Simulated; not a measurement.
# S_i (4-fold void) (−2) in a 54-atom cell of CdS (F-43m), part 2 of 2

How does the lattice of CdS (F-43m) respond to S_i (4-fold void) at charge −2, and which states lie at the filling edge? The model is a cell of 54 host atoms with 1 S put in.

Plane-wave PAW DFT, r2SCAN; relaxation and single points of a defect supercell at fixed charge in a uniform background.

So far: Set-up; Relaxation, r2SCAN.

## Step 3: Single point on the relaxed structure

Level of this step: plane-wave PAW DFT, r2SCAN; single point of a charged defect supercell on the structure relaxed with r2SCAN; PAW set soft_1.

The relaxed structure is kept and the sampling changed to a 2×2×2 shifted mesh. This run also reports how far each state near the gap is spread.

The sampling is now a 2×2×2 shifted mesh.

File qm2.point/input.yaml:

```yaml
crystal:
  checkpoint: "../qm2.relax.run"
  host: checkpoint
total_charge: -2
basis:
  ecutwfc: 500
  xc_grid: 2
hamiltonian:
  xc: r2scan
  pseudopotentials: { kind: paw, paw: { folder: soft_1 } }
kpoints:
  mp_grid: { grid: [2, 2, 2], shift: [0.5, 0.5, 0.5] }
scf:
  occupations: { method: fermi_dirac, width: 0.01 }
  max_iter: 60
output:
  forces: true
  eigenvalues: true
  charged_corrections:
    epsilon: 6.49
    static_epsilon: 10.34
    defect_position: [0.083333, 0.75, 0.75]
  eigenstates: { localisation: true }
  populations: true
  band_densities: [{ bands: [v1, v1] }, { bands: [c1, c1] }]
  write_density: true
  write_potential: true
  volumetric_format: npy
  elf: true
checkpoint:
  read: "../qm2.relax.run"
  write: "../qm2.point.run"
  compress: false
  write_wavefunctions: false
  write_every: 100000
```

The run is started by

```sh
dft run input.yaml --threads 6 --pin off --max-ram 37683MiB --backend cuda --events-out ev --progress --plain --runs-dir out
```

Numbers of over 12 decimals in the logs are rounded to 6 here.

The program printed:

```text
[...]
crystal.checkpoint: the structure is that of <dir>, a `relax` run, at its step 8: its result, under r2scan at a charge of -2 e; 55 atoms read, 0 with a starting moment; crystal.structure_sha256 for this input is
[...]
GPU FFT provider: cuFFT
GPU libraries: cuBLAS 13.8.2, cuFFT 12.4.0, cuSOLVER 12.3.4
Crystal: 55 atoms, lattice volume = 1371.338 Å³
Basis set: ecut = 500 eV, 34717 PW (Γ), exchange–correlation on 192×192×192 points (8 copies of the dense FFT grid, shifted against one another)
Bands: 426, of which v1, the nominal top of the filled ones, is band 355 counted from 1 (354 counted from 0)
Symmetry: 1 space group operations
[...]
k-points: 4 of 8 (time reversal used)
[...]
Stability of the state it starts from, as read at its close in the unpolarized treatment: not read negative (Ritz values of 1 − χ₀K, real part plus size of imaginary part, from 1.0 to 2.1, by its mixing steps under no symmetry)
[...]
GPU buffer pool allocated for 884736 grid points (all kernels)
[...]
SCF iter   7: F=-248630.380928 eV  HF=-248630.380928 eV  |F-HF|=9.43e-9  |Δ(HF+E_count)|=   1.24e-7  Δρ=1.14e-6  dr2=1.94e-8  dr2_τ=1.44e-9  ethr=1.41e-11  ⟨swp⟩=19.5  Hψ=21662  notcnv=0
SCF 1 converged in 7 iterations: F = -248630.380928 eV  dr2 = 1.94e-8
[...]
SCF converged after 7 iterations
Free energy (F): -248630.380928 eV
[...]
Internal energy: -248630.380928 eV  (E = F + TS)
E sigma→0 (E₀):  -248630.380928 eV
Fermi energy:    8.025613 eV
[...]
--- Forces (eV/Å), atoms counted from 1 ---
  atom   1  Cd     0.02580934     0.02203443     0.02152035
  atom   2  S     -0.02865045    -0.02072175    -0.02134020
  [... 2 atoms left out ...]
  atom   5  Cd     0.01024563     0.04823014     0.00904200
  [... 4 atoms left out ...]
  atom  10  S     -0.05011885    -0.01549968    -0.01532715
  [... 2 atoms left out ...]
  atom  13  Cd     0.00767226     0.00816224     0.04955439
  [... 2 atoms left out ...]
  atom  16  S      0.00813855     0.00791437    -0.00747852
  atom  17  Cd     0.02758625     0.02744823     0.02782707
  [... 17 atoms left out ...]
  atom  35  Cd     0.04899711     0.00918243     0.00854211
  [... 12 atoms left out ...]
  atom  48  S     -0.01573294    -0.01568803    -0.04900767
  [... 3 atoms left out ...]
  atom  52  S     -0.01571333    -0.05077879    -0.01549703
  [... 1 atom left out ...]
  atom  54  S     -0.01143062     0.00825416     0.00772437
  atom  55  S     -0.00606552    -0.00521438    -0.00915469
  max |Σ_I F_I| component: 2.57e-3 eV/Å
--- Charged-cell corrections in eV (Makov–Payne, q = -2.000 e, ε = 6.490 of the electrons, 10.340 with the ions) ---
[...]
E_corr1          = +1.153618  (monopole, q²α_M/2εL)
  F Makov-Payne    = n/a  (the rows are of the electrons' constant alone; dft place-levels tells what screens the charge)
[...]
--- Band table (eV) ---
[...]
[... further k-points left out ...]
--- Löwdin populations: 55 sites ---
  site symbol       q [e]
     0     Cd     18.7102
     1      S      7.1291
  [... 2 atoms left out ...]
     4     Cd     18.7088
  [... 4 atoms left out ...]
     9      S      7.1509
  [... 2 atoms left out ...]
    12     Cd     18.7089
  [... 2 atoms left out ...]
    15      S      7.1507
    16     Cd     18.7092
  [... 17 atoms left out ...]
    34     Cd     18.7088
  [... 12 atoms left out ...]
    47      S      7.1510
  [... 3 atoms left out ...]
    51      S      7.1509
  [... 1 atom left out ...]
    53      S      7.1508
    54      S      7.0645
  spilling = 0.007409 (of n_electrons = 710.000000)
--- Band densities, each state counted as filled ---
  window                                       electrons  max residual (eV)  cut levels
  bands: [v1, v1]                               2.000000             2.8e-9           1
  bands: [c1, c1]                               2.000000             2.5e-4           0
```

Wall time 11 s (1 × NVIDIA H100 80GB HBM3 with 6 threads of AMD EPYC 7R13 (Zen 3), shared host); peak memory 3 GiB; 44 s of CPU time.

In the SCF lines HF is the Harris–Foulkes energy and dr2 the Hartree energy of the density residual, in eV; the loop may stop once dr2 is under the threshold and the program's other checks hold. Hψ counts applications of the Hamiltonian.

Under r2SCAN at a 2×2×2 shifted mesh the largest force component on this structure is 0.06 eV/Å.

States next to the filling edge at the first k-point, on the run's own zero (eigenstates.tsv). The participation number counts the atoms that a state is spread over, of 55; bands count from 0.

```tsv
spin	band	energy (eV)	occupation	participation	largest share on	share
both	349	6.189	2.00	20.5	S52	0.12
both	350	6.475	2.00	29.0	S16	0.08
both	351	6.475	2.00	29.0	S54	0.08
both	352	7.309	2.00	6.2	S55	0.36
both	353	7.501	2.00	6.4	S55	0.34
both	354	7.501	2.00	6.4	S55	0.34
both	355	8.473	0.00	51.9	Cd27	0.03
both	356	9.650	0.00	48.7	Cd11	0.03
both	357	9.918	0.00	42.8	Cd19	0.06
both	358	10.018	0.00	38.3	Cd27	0.04
both	359	10.019	0.00	38.3	Cd15	0.05
```

Under r2SCAN at the first k-point of a 2×2×2 shifted mesh, the highest filled state is spread over 6 of 55 atoms, and the lowest empty one, 0.97 eV above it, is spread over 52 of 55 atoms.

Valence electrons by atom (Löwdin), nearest atoms first, with the excess over far atoms of the same element, which can also hold differences between inequivalent host sites (the log counts sites from 0):

```tsv
atom	distance from the centre (Å)	electrons	excess
S55	0.03	7.065	-0.064
Cd17	2.45	18.709	-0.003
Cd5	2.48	18.709	-0.003
Cd35	2.48	18.709	-0.003
Cd13	2.49	18.709	-0.003
S52	3.20	7.151	0.022
S16	3.21	7.151	0.022
S10	3.21	7.151	0.022
```

Smooth density of the highest filled band in the ac plane at fractional y = 0.750, through the centre, with atoms of S within 0.45 Å of it.

Ten steps, logarithmic in the rise over the least value, from '0' (0.00 Å⁻³) to '9' (0.18 Å⁻³), each cell a mean:
```
00000000000000000000000000000000011
01100000000000000000000000000000010
44432000000000000000000000000000123
67776310000000000000000000000000235
78999742000000000000000000000000246
89889974200000000000000000000000246
79988875310000000000000000000000125
47898765200000000000000000000000121
13566543200100000000000000000000012
11223322100100000000000000000000001
00000000000000000000000000000000000
00000000000000000000000000000000000
00000000000000000000000000000000000
00000000000000000000000000000000000
00000000000000000000000000000000000
00000000000000000000000000000000000
00000000000000000000000000000000000
00000000000000000000000000000000000
00000000000000000000000000000000000
00000000000000000000000000000000000
00000000000000000000000000000000000
00000000000000000000000000000000000
00000000000000000000000000000000000
00000000000000000000000000000000000
```
Columns run along a (12.5 Å), rows up along c (12.5 Å). Atoms in or near the plane, at fractional coordinates: S at (0.08, 0.75).

Smooth density of the lowest empty band in the ac plane at fractional y = 0.750, through the centre, with atoms of S within 0.45 Å of it.

Values in units of 1e-3 Å⁻³, 13 rows by 16 columns, each cell a mean:
```
0.7 0.7 0.6 1.0 1.3 1.6 1.9 1.5 1.9 2.4 1.6 1.3 0.8 0.7 0.8 0.6
0.5 0.3 0.2 0.4 0.8 1.5 1.5 0.8 0.7 1.2 1.9 1.5 0.7 0.3 0.2 0.3
2.2 1.6 0.6 0.2 0.5 1.0 1.3 1.1 0.9 1.0 1.3 1.4 1.1 0.6 0.3 0.4
1.2 2.0 2.0 0.4 0.7 1.1 1.3 1.5 2.0 2.2 2.1 1.7 1.3 1.2 1.0 0.5
0.5 0.6 0.8 0.4 0.6 0.9 1.2 1.0 1.7 2.4 1.8 2.0 1.1 1.0 1.4 0.8
1.3 0.6 0.2 0.2 0.7 1.2 1.1 0.6 0.6 1.5 2.6 2.4 1.0 0.4 0.7 1.3
1.3 1.1 0.5 0.3 0.5 1.1 1.3 0.8 0.5 0.7 1.8 2.6 1.7 0.7 0.4 0.8
1.5 1.4 1.2 1.0 0.9 1.2 1.4 1.6 1.7 1.7 2.1 2.6 2.5 2.1 1.6 1.4
2.2 1.6 1.4 1.9 1.5 1.7 1.6 1.5 2.4 2.7 2.2 2.6 2.1 2.3 2.7 1.8
2.4 1.6 0.9 1.3 2.3 2.5 2.0 1.1 1.2 2.3 2.5 2.3 1.2 0.8 1.6 2.2
2.1 1.6 0.8 0.7 1.5 2.8 2.7 1.4 0.8 1.0 2.0 2.2 1.2 0.5 0.5 1.3
1.3 1.4 1.2 1.0 1.4 2.2 2.8 2.4 1.8 1.3 1.4 1.6 1.4 0.9 0.7 0.9
1.2 1.1 1.2 1.6 1.8 2.4 2.5 2.6 3.0 2.5 1.9 1.5 1.2 1.3 1.3 1.1
```
Columns run along a (12.5 Å), rows up along c (12.5 Å). Atoms in or near the plane, at fractional coordinates: S at (0.08, 0.75).

ELF in the ac plane at fractional y = 0.750, through the centre, with atoms of S within 0.45 Å of it. It is the smooth field of the valence electrons, not physical close to the nuclei.

Ten even steps from '0' (0.01) to '9' (0.84), each cell a mean:
```
22100001122221100001122211000001233
22100000111221100100112211000000122
22210000001111101111011111000000012
88874100000000000112100000000000036
99889620000000000001100000000000038
97116962100000000000000000000000126
69735983111100000001111100000011112
24899983122211000011122110000011222
22256753123321000001122221000001123
22111111112221100000112221100100112
11100000001111100111001111101111001
00000000000000000111100000000121100
00000000000000000001100000000011000
00000000000000000000000000000000000
10000001111100000001111100000011111
11000001122211000011122210000011222
21100001122221100001122221000001122
21100110112221100100112221100100112
11100111101111101111001111001111011
00000112100011000111100000000111100
00000001100000000001100000000001000
00000000000000000000000000000000000
00000001111110000011111100000011111
11000001122211000011222210000011222
```
Columns run along a (12.5 Å), rows up along c (12.5 Å). Atoms in or near the plane, at fractional coordinates: S at (0.08, 0.75).

From the caveats of place-levels on the r2SCAN run of this state at a 2×2×2 shifted mesh, each cut to its opening words:

- charge −2: it parts from the run that its charge is read beside by 2 carriers, of which the mean alone is read, by its potential at epsilon 6.49, taken for that of held [...]
- charge −2: a band-filling correction moves a carrier to the host's band edge, which changes its energy by -0.130 eV

## Step 4: Summary of results

```json
{"charge": "−2", "total moment": "none, the run has no spin polarisation", "energy gained in the first finished relaxation of this state as set up": "2.40 eV, from the start as set up", "largest displacement from the places given at the start": "0.28 Å", "neighbours of S55": "Cd 2.47, Cd 2.47, Cd 2.47, Cd 2.47, S 3.20, S 3.20, S 3.20, S 3.22, S 3.22, S 3.22 Å", "highest filled state at the first k-point": "spread over 6 of 55 atoms", "lowest empty state at the first k-point": "0.97 eV above it, spread over 52 of 55 atoms"}
```

What this shows: At charge −2 the cell relaxes by 2.40 eV from its start (a figure that depends in part on that start) in its first finished relaxation; after the last one (r2SCAN) atoms stand up to 0.28 Å from the places given at the start; at the first k-point the highest filled state is spread over 6 of 55 atoms and the lowest empty one lies 0.97 eV above it. place-levels (r2SCAN) holds charge −2 at 0 μB, and puts (−1/−2) at 1.71 eV (with band filling) (no change of the lowest state) above the valence top, with a gap of 1.54 eV. The energy fell by 2.402 eV from the randomly displaced start; against the sites as typed, S12 ends farthest off, by 0.28 Å, once the mean shift is taken out. Against a neutral run at the same places, place-levels reads the difference in charge as narrow (1.72 Å where it is widest against the cell, wide from 1.76 Å); the carrier so read can be that of either run. Under r2SCAN at a 2×2×2 shifted mesh, the place-levels run that reads this state adds a band-filling term of -0.13 eV, which it does where it finds carriers beyond a band edge of the host. Filled and empty levels lie under 1 eV apart, and no spin-polarised run was made, so a triplet could lie lower. What this leaves open: r2SCAN makes the gap too small and tends to spread out bound carriers; spin–orbit coupling, which can matter with heavy atoms, is left out.

[Logs are printed without paths, hosts, clocks, repeated set-up lines and the standing remarks that a program may print on its own settings, such as how far it seeks lower states.]

[Hosts, paths, dates, database ids (printed as entryN), source tags and the programs' standing remarks are cut or masked in the printed files.]

[A defect's name tells the site on which it was built; relaxed atoms can leave that site.]

[For some hosts the program warned that the k-mesh of the response run may be too coarse for force constants and the static dielectric constant; such warnings are not shown here.]
